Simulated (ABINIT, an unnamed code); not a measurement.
## A GW chain in ABINIT: CaC2 (C2/m)

Aim: the G0W0 gap of CaC2 (C2/m) on LDA, step by step.

Main program and level: ABINIT 10.8.3; LDA and many-body steps on it, plane waves.

**1. The structure**

Symmetry: C2/m, No. 12, monoclinic system. The conventional cell has a = 7.158 Å, b = 3.831 Å, c = 7.416 Å, α = 90.00°, β = 106.97°, γ = 90.00°. Nearest to Ca lie 9 C at 2.57 to 2.92 Å. Nearest to C lie 1 C at 1.25 Å and 4 Ca at 2.61 to 2.77 Å. C has 1 C at 1.25 Å and 5 Ca at 2.57 to 2.92 Å nearest. Farther neighbours are not listed.

The cell and positions are those that the Materials Project relaxed with its own functionals (PBE, PBE+U or r2SCAN), kept fixed.

**2. Ground state**

This step: ABINIT 10.8.3; DFT, LDA, plane waves, norm-conserving pseudopotentials.

The ground-state density comes first.

run.abi

```
acell 3*1.0 Angstrom
rprim 
  3.578898933300 -1.915293625000 -0.000000000000
  3.578898933300 1.915293625000 0.000000000000
  -2.164249283300 0.000000000000 7.092929654600
ntypat 2
znucl 20 6
natom 6
typat 1 1 2 2 2 2
xred 
  0.797409330000 0.797409330000 0.753510350000
  0.202590670000 0.202590670000 0.246489650000
  0.079222430000 0.079222430000 0.564307530000
  0.920777570000 0.920777570000 0.435692470000
  0.451857890000 0.451857890000 0.058250210000
  0.548142110000 0.548142110000 0.941749790000
pp_dirpath "pseudos"
pseudos "Ca.upf, C.upf"
ecut 37
ngkpt 6 6 4
nshiftk 1
shiftk 0 0 0
kptopt 1
chksymbreak 0
nband 25
occopt 1
tolvrs 1e-10
nstep 60
prtwf 0
optforces 0
optstress 0
indata_prefix "in"
outdata_prefix "out"
tmpdata_prefix "tmp"
```

Started as:

```bash
> OMP_NUM_THREADS=1 mpirun -n 4 abinit run.abi > log
```

Numbers of over 12 decimals in the logs are rounded to 6 here.

Log:

```text
.Version 10.8.3 of ABINIT. v10.8.2 released Aug 2026.

 Symmetries : space group C2/m (# 12); Bravais mC (1-face-center monocl.)
================================================================================
 Values of the parameters that define the memory need of the present run
     intxc =       0    ionmov =       0      iscf =       7    lmnmax =       6
     lnmax =       6     mgfft =      80  mpssoang =       3    mqgrid =    3671
     natom =       6  nloc_mem =       1    nspden =       1   nspinor =       1
    nsppol =       1      nsym =       4    n1xccc =    2501    ntypat =       2
    occopt =       1   xclevel =       1
-    mband =          25        mffmem =           1         mkmem =          12
       mpw =        7079          nfft =      162000          nkpt =          47
================================================================================
  Rough estimation (10% accuracy) of disk space for files :
================================================================================

--------------------------------------------------------------------------------
------------- Echo of variables that govern the present computation ------------
--------------------------------------------------------------------------------
 -outvars: echo values of preprocessed input variables --------
            acell      1.8897261259E+00  1.8897261259E+00  1.8897261259E+00 Bohr

      chksymbreak           0
             ecut      3.70000000E+01 Hartree
-          fftalg         312

              ixc       -1012
              kpt      0.00000000E+00  0.00000000E+00  0.00000000E+00
                       1.66666667E-01  0.00000000E+00  0.00000000E+00
                       3.33333333E-01  0.00000000E+00  0.00000000E+00
                       5.00000000E-01  0.00000000E+00  0.00000000E+00
                       1.66666667E-01  1.66666667E-01  0.00000000E+00
                       3.33333333E-01  1.66666667E-01  0.00000000E+00
                       5.00000000E-01  1.66666667E-01  0.00000000E+00
                      -3.33333333E-01  1.66666667E-01  0.00000000E+00
                      -1.66666667E-01  1.66666667E-01  0.00000000E+00
   [... 36 further rows ...]
                      -3.33333333E-01  3.33333333E-01  5.00000000E-01
                       5.00000000E-01  5.00000000E-01  5.00000000E-01
         kptrlatt        6    0    0      0    6    0      0    0    4
          kptrlen      4.34325648E+01
P           mkmem          12
            natom           6
            nband          25
            ngfft          45      45      80
             nkpt          47
            nstep          60
             nsym           4
           ntypat           2
              occ      2.000000  2.000000  2.000000  2.000000  2.000000  2.000000
                       2.000000  2.000000  2.000000  2.000000  2.000000  2.000000
                       2.000000  2.000000  2.000000  2.000000  2.000000  2.000000
                       0.000000  0.000000  0.000000  0.000000  0.000000  0.000000
                       0.000000
        optforces           0
        optstress           0
            prtwf           0
            rprim      3.5788989333E+00 -1.9152936250E+00 -0.0000000000E+00
[...]
spgroup          12

           tolvrs      1.00000000E-10

             xred      7.9740933000E-01  7.9740933000E-01  7.5351035000E-01
[...]
znucl       20.00000    6.00000

================================================================================

 chkinp: Checking input parameters for consistency.

================================================================================
== DATASET  1 ==================================================================
-   mpi_nproc: 4, omp_nthreads: 1 (-1 if OMP is not activated)

--- !DatasetInfo
iteration_state: {dtset: 1, }
dimensions: {natom: 6, nkpt: 47, mband: 25, nsppol: 1, nspinor: 1, nspden: 1, mpw: 7079, }
cutoff_energies: {ecut:  37.0, pawecutdg:  -1.0, }
electrons: {nelect:   3.60000000E+01, charge:   0.00000000E+00, occopt:   1.00000000E+00, tsmear:   1.00000000E-02, }

 Real(R)+Recip(G) space primitive vectors, cartesian coordinates (Bohr,Bohr^-1):
 R(1)=  6.7631388 -3.6193804  0.0000000  G(1)=  0.0739302 -0.1381452  0.0225581
 R(2)=  6.7631388  3.6193804  0.0000000  G(2)=  0.0739302  0.1381452  0.0225581
 R(3)= -4.0898384  0.0000000 13.4036945  G(3)=  0.0000000  0.0000000  0.0746063
 Unit cell volume ucvol=  6.5620124E+02 bohr^3
 Angles (23,13,12)=  1.04910737E+02  1.04910737E+02  5.63080668E+01 degrees

 getcut: wavevector=  0.0000  0.0000  0.0000  ngfft=  45  45  80
         ecut(hartree)=     37.000   => boxcut(ratio)=   2.08523

--- Pseudopotential description ------------------------------------------------
- Ca Generated using ONCVPSP code by D. R. Hamann
- 20.00000  10.00000  180309                  znucl, zion, pspdat
12 -1012 2 -1 1724                            pspcod,pspxc,lmax,lloc,mmax
     nproj     2     2     2
  pspatm : epsatm=   12.51424511
         --- l  ekb(1:nproj) -->
[...]
pspatm: atomic psp has been read  and splines computed

- C Generated using ONCVPSP code by D. R. Hamann
-  6.00000   4.00000  180309                  znucl, zion, pspdat
12 -1012 1 -1 1234                            pspcod,pspxc,lmax,lloc,mmax
     nproj     2     2     0
  pspatm : epsatm=    4.35103003
         --- l  ekb(1:nproj) -->
[...]
pspatm: atomic psp has been read  and splines computed

   1.52757397E+03                                ecore*ucvol(ha*bohr**3)
--------------------------------------------------------------------------------

_setup2: Arith. and geom. avg. npw (full set) are    7053.021    7053.002

================================================================================

--- !BeginCycle
iteration_state: {dtset: 1, }
solver: {iscf: 7, nstep: 60, nline: 4, wfoptalg: 0, }
tolerances: {tolvrs: 1.00E-10, }

     iter   Etot(hartree)      deltaE(h)  residm     vres2
 ETOT  1  -101.15314693245    -1.012E+02 8.033E-02 1.759E+03
 ETOT  2  -101.39689372979    -2.437E-01 2.318E-02 3.905E+02
 ETOT  3  -101.45524178263    -5.835E-02 3.825E-03 3.056E+00
 ETOT  4  -101.45587697839    -6.352E-04 4.397E-03 8.437E-02
 ETOT  5  -101.45588484965    -7.871E-06 1.907E-03 1.502E-02
 ETOT  6  -101.45588698168    -2.132E-06 1.575E-03 3.548E-03
 ETOT  7  -101.45588709922    -1.175E-07 8.302E-04 6.567E-04
 ETOT  8  -101.45588712097    -2.175E-08 9.861E-04 5.146E-05
 ETOT  9  -101.45588712224    -1.270E-09 5.869E-04 5.013E-06
 ETOT 10  -101.45588712243    -1.854E-10 6.204E-04 1.563E-07
 ETOT 11  -101.45588712245    -1.991E-11 6.192E-04 3.235E-08
 ETOT 12  -101.45588712244     7.816E-13 5.068E-04 1.577E-10
 ETOT 13  -101.45588712244     5.045E-12 5.263E-04 3.858E-12

 At SCF step   13       vres2   =  3.86E-12 < tolvrs=  1.00E-10 =>converged.

--- !ResultsGS
iteration_state: {dtset: 1, }
comment   : Summary of ground state results
lattice_vectors:
- [  6.7631388,  -3.6193804,  -0.0000000, ]
- [  6.7631388,   3.6193804,   0.0000000, ]
- [ -4.0898384,   0.0000000,  13.4036945, ]
lattice_lengths: [   7.67072,    7.67072,   14.01377, ]
lattice_angles: [104.911, 104.911,  56.308, ] # degrees, (23, 13, 12)
lattice_volume:   6.5620124E+02
convergence: {deltae:  5.045E-12, res2:  3.858E-12, residm:  5.263E-04, diffor:  0.000E+00, }
etotal    :  -1.01455887E+02
entropy   :   0.00000000E+00
fermie    :   8.43200667E-02
cartesian_stress_tensor: null
pressure_GPa: null
xred      :
- [  7.9741E-01,   7.9741E-01,   7.5351E-01, Ca]
- [  2.0259E-01,   2.0259E-01,   2.4649E-01, Ca]
- [  7.9222E-02,   7.9222E-02,   5.6431E-01,  C]
- [  9.2078E-01,   9.2078E-01,   4.3569E-01,  C]
- [  4.5186E-01,   4.5186E-01,   5.8250E-02,  C]
- [  5.4814E-01,   5.4814E-01,   9.4175E-01,  C]
cartesian_forces: null
force_length_stats: {min: null, max: null, mean: null, }

 Integrated electronic density in atomic spheres:
 ------------------------------------------------
 Atom  Sphere_radius  Integrated_density
[...]
================================================================================

 ----iterations are completed or convergence reached----

 Mean square residual over all n,k,spin=   37.701E-07; max=  52.630E-05
 reduced coordinates (array xred) for    6 atoms
[...]
0.202590670000      0.202590670000      0.246489650000
       0.079222430000      0.079222430000      0.564307530000
       0.920777570000      0.920777570000      0.435692470000
       0.451857890000      0.451857890000      0.058250210000
       0.548142110000      0.548142110000      0.941749790000
 rms dE/dt=  0.0000E+00; max dE/dt=  0.0000E+00; dE/dt below (all hartree)
    1       0.000000000000      0.000000000000      0.000000000000
    2       0.000000000000      0.000000000000      0.000000000000
    3       0.000000000000      0.000000000000      0.000000000000
    4       0.000000000000      0.000000000000      0.000000000000
    5       0.000000000000      0.000000000000      0.000000000000
    6       0.000000000000      0.000000000000      0.000000000000

 cartesian coordinates (angstrom) at end:
    1      4.076911     0.000000     5.344596
    2      0.916638    -0.000000     1.748334
    3     -0.654244     0.000000     4.002594
    4      5.647793    -0.000000     3.090336
    5      3.108239     0.000000     0.413165
    6      1.885309    -0.000000     6.679765
 length scales=  1.889726125908  1.889726125908  1.889726125908 bohr
              =  1.000000000000  1.000000000000  1.000000000000 angstroms
 prteigrs : about to open file out_EIG
 Fermi (or HOMO) energy (hartree) =   0.08432   Average Vxc (hartree)=  -0.36098
 Eigenvalues (hartree) for nkpt=  47  k points:
 kpt#   1, nband= 25, wtk=  0.00694, kpt=  0.0000  0.0000  0.0000 (reduced coord)
  -1.31418   -1.31391   -0.63035   -0.62544   -0.62347   -0.62303   -0.62303   -0.62284
  -0.36243   -0.34717   -0.06351    0.00687    0.01052    0.04306    0.05179    0.05598
   0.06642    0.07194    0.19475    0.22798    0.26092    0.26142    0.28273    0.30782
   0.32339
 prteigrs : prtvol=0 or 1, do not print more k-points.

--- !EnergyTerms
iteration_state     : {dtset: 1, }
comment             : Components of total free energy in Hartree
kinetic             :  4.24384484815134E+01
hartree             :  2.13461082821629E+01
xc                  : -2.28590290677598E+01
Ewald energy        : -6.87368320188162E+01
psp_core            :  2.32790472836134E+00
local_psp           : -8.13754364020035E+01
non_local_psp       :  5.40294887410208E+00
total_energy        : -1.01455887122440E+02
total_energy_eV     : -2.76075533141736E+03
band_energy         : -1.37974248860300E+01

== END DATASET(S) ==============================================================
================================================================================

 -outvars: echo values of variables after computation  --------
           etotal     -1.0145588712E+02
            nband          25
             nkpt          47
          spgroup          12
 [... the other variables as echoed above ...]

 Calculation completed.
```

Wall time 1.7 min (4 MPI ranks of Arm Neoverse V1, shared host); peak memory 0.54 GiB; 6.8 min of CPU time.

This step gave:

```yaml
total_energy: -2760.7553 eV
gap: 2.113 eV
k_of_the_valence_top: -0.3333, -0.3333, 0.25
k_of_the_conduction_bottom: 0.5, 0, 0.5
least_direct_gap: 2.620 eV
```

The gap is indirect, with the least direct gap 0.51 eV higher.

**3. Empty states on the mesh, 4×4×2 mesh, 338 bands**

The sums over transitions need many empty states on a uniform mesh; this step solves for them.

Edit run.abi of step 2 so:

```diff
@@ -19,3 +19,3 @@
 ecut 37
-ngkpt 6 6 4
+ngkpt 4 4 2
 nshiftk 1
@@ -24,9 +24,10 @@
 chksymbreak 0
-nband 25
-occopt 1
-tolvrs 1e-10
+iscf -2
+irdden 1
+istwfk *1
+nband 338
+nbdbuf 30
+tolwfr 1e-09
 nstep 60
-prtwf 0
-optforces 0
-optstress 0
+prtvol 0
 indata_prefix "in"
```

Log:

```text
.Version 10.8.3 of ABINIT. v10.8.2 released Aug 2026.

 Symmetries : space group C2/m (# 12); Bravais mC (1-face-center monocl.)
[... echo of the input left out ...]
== DATASET  1 ==================================================================
-   mpi_nproc: 4, omp_nthreads: 1 (-1 if OMP is not activated)

--- !DatasetInfo
iteration_state: {dtset: 1, }
dimensions: {natom: 6, nkpt: 14, mband: 338, nsppol: 1, nspinor: 1, nspden: 1, mpw: 7080, }
cutoff_energies: {ecut:  37.0, pawecutdg:  -1.0, }
electrons: {nelect:   3.60000000E+01, charge:   0.00000000E+00, occopt:   1.00000000E+00, tsmear:   1.00000000E-02, }

 Real(R)+Recip(G) space primitive vectors, cartesian coordinates (Bohr,Bohr^-1):
 R(1)=  6.7631388 -3.6193804  0.0000000  G(1)=  0.0739302 -0.1381452  0.0225581
 R(2)=  6.7631388  3.6193804  0.0000000  G(2)=  0.0739302  0.1381452  0.0225581
 R(3)= -4.0898384  0.0000000 13.4036945  G(3)=  0.0000000  0.0000000  0.0746063
 Unit cell volume ucvol=  6.5620124E+02 bohr^3
 Angles (23,13,12)=  1.04910737E+02  1.04910737E+02  5.63080668E+01 degrees

 getcut: wavevector=  0.0000  0.0000  0.0000  ngfft=  45  45  80
         ecut(hartree)=     37.000   => boxcut(ratio)=   2.08523

--- Pseudopotential description ------------------------------------------------
- Ca Generated using ONCVPSP code by D. R. Hamann
- 20.00000  10.00000  180309                  znucl, zion, pspdat
12 -1012 2 -1 1724                            pspcod,pspxc,lmax,lloc,mmax
     nproj     2     2     2
  pspatm : epsatm=   12.51424511
         --- l  ekb(1:nproj) -->
             0   10.026170    0.975458
             1    2.942990    0.445396
             2   -3.490458   -1.115963
 pspatm: atomic psp has been read  and splines computed

- C Generated using ONCVPSP code by D. R. Hamann
-  6.00000   4.00000  180309                  znucl, zion, pspdat
12 -1012 1 -1 1234                            pspcod,pspxc,lmax,lloc,mmax
     nproj     2     2     0
  pspatm : epsatm=    4.35103003
         --- l  ekb(1:nproj) -->
[...]
pspatm: atomic psp has been read  and splines computed

--------------------------------------------------------------------------------

================================================================================
 prteigrs : about to open file out_EIG
 Non-SCF case, kpt    1 (  0.00000  0.00000  0.00000), residuals and eigenvalues=
  1.69E-10  8.30E-11  2.35E-10  2.82E-10  2.90E-10  2.34E-10  2.14E-10  3.38E-10
  8.81E-11  8.78E-11  5.63E-11  6.51E-11  1.00E-10  9.72E-11  1.12E-10  1.12E-10
  1.28E-10  1.76E-10  1.16E-10  1.43E-10  1.08E-10  2.00E-10  1.34E-10  2.32E-10
[...]
4.08E-04  1.42E-03
 -1.3142E+00 -1.3139E+00 -6.3035E-01 -6.2544E-01 -6.2347E-01 -6.2303E-01
 -6.2303E-01 -6.2284E-01 -3.6243E-01 -3.4717E-01 -6.3508E-02  6.8689E-03
  1.0523E-02  4.3060E-02  5.1792E-02  5.5985E-02  6.6420E-02  7.1944E-02
[...]
4.2701E+00  4.2818E+00  4.2916E+00  4.3061E+00  4.3357E+00  4.3483E+00
  4.3518E+00  4.3748E+00  4.3799E+00  4.4208E+00  4.4467E+00  4.4727E+00
  4.4796E+00  4.4812E+00
 prteigrs : prtvol=0 or 1, do not print more k-points.

--- !ResultsGS
iteration_state: {dtset: 1, }
comment   : Summary of ground state results
lattice_vectors:
- [  6.7631388,  -3.6193804,  -0.0000000, ]
- [  6.7631388,   3.6193804,   0.0000000, ]
- [ -4.0898384,   0.0000000,  13.4036945, ]
lattice_lengths: [   7.67072,    7.67072,   14.01377, ]
lattice_angles: [104.911, 104.911,  56.308, ] # degrees, (23, 13, 12)
lattice_volume:   6.5620124E+02
convergence: {deltae:  0.000E+00, res2:  0.000E+00, residm:  9.962E-10, diffor:  0.000E+00, }
etotal    :  -1.01455887E+02
entropy   :   0.00000000E+00
fermie    :   8.43200667E-02
cartesian_stress_tensor: null
pressure_GPa: null
xred      :
- [  7.9741E-01,   7.9741E-01,   7.5351E-01, Ca]
- [  2.0259E-01,   2.0259E-01,   2.4649E-01, Ca]
- [  7.9222E-02,   7.9222E-02,   5.6431E-01,  C]
- [  9.2078E-01,   9.2078E-01,   4.3569E-01,  C]
- [  4.5186E-01,   4.5186E-01,   5.8250E-02,  C]
- [  5.4814E-01,   5.4814E-01,   9.4175E-01,  C]
cartesian_forces: null
force_length_stats: {min: null, max: null, mean: null, }

 Integrated electronic density in atomic spheres:
 ------------------------------------------------
 Atom  Sphere_radius  Integrated_density
[...]
================================================================================

 ----iterations are completed or convergence reached----

 Mean square residual over all n,k,spin=   33.232E-11; max=  99.615E-11
 reduced coordinates (array xred) for    6 atoms
[...]
0.451857890000      0.451857890000      0.058250210000
       0.548142110000      0.548142110000      0.941749790000

 cartesian coordinates (angstrom) at end:
    1      4.076911     0.000000     5.344596
    2      0.916638    -0.000000     1.748334
    3     -0.654244     0.000000     4.002594
    4      5.647793    -0.000000     3.090336
    5      3.108239     0.000000     0.413165
    6      1.885309    -0.000000     6.679765
 length scales=  1.889726125908  1.889726125908  1.889726125908 bohr
              =  1.000000000000  1.000000000000  1.000000000000 angstroms
 prteigrs : about to open file out_EIG
 Eigenvalues (hartree) for nkpt=  14  k points:
 kpt#   1, nband=338, wtk=  0.03125, kpt=  0.0000  0.0000  0.0000 (reduced coord)
[...]
4.24384    4.24415    4.25900    4.26338    4.27006    4.28185    4.29156    4.30610
   4.33574    4.34826    4.35177    4.37484    4.37993    4.42079    4.44674    4.47266
   4.47959    4.48118
 prteigrs : prtvol=0 or 1, do not print more k-points.

== END DATASET(S) ==============================================================
================================================================================

 -outvars: echo values of variables after computation  --------
            nband         338
             nkpt          14
          spgroup          12
 [... the other variables as echoed above ...]

 Calculation completed.
```

It took 9.5 min on 4 MPI ranks; peak memory 0.91 GiB.

Numbers from this step:

```yaml
gap: 2.180 eV
k_of_the_valence_top: 0.5, 0.5, 0.5
k_of_the_conduction_bottom: 0.5, 0, 0.5
least_direct_gap: 2.620 eV
k_points_computed: 14
lowest_point_of_the_top_converged_band_above_the_valence_top: 109.7843 eV
```

On this mesh the gap is 2.180 eV. The earlier step found 2.113 eV, so this mesh misses an edge.

(Continued in part 2 of 2.)

[Paths, hosts, dates, memory and timing lines, banners, echoed tables and standing remarks are left out of the program output.]

[Logs are printed without paths, hosts, clocks, repeated set-up lines and the standing remarks that a program may print on its own settings, such as how far it seeks lower states.]

[Runs of the session that timed out or met a known fault of the program may be left out.]

[Hosts, paths, dates, database ids (printed as entryN), source tags and the programs' standing remarks are cut or masked in the printed files.]

[G0W0 gaps are taken among the corrected bands and points alone; a level outside them can change the order at an edge.]

[Where the unnamed code stands beside ABINIT at settings called matched, ABINIT's density can come from a denser mesh and the files from another edition; pairs whose starting gaps differed by over 0.03 eV were left out, so agreement reads better than it is.]
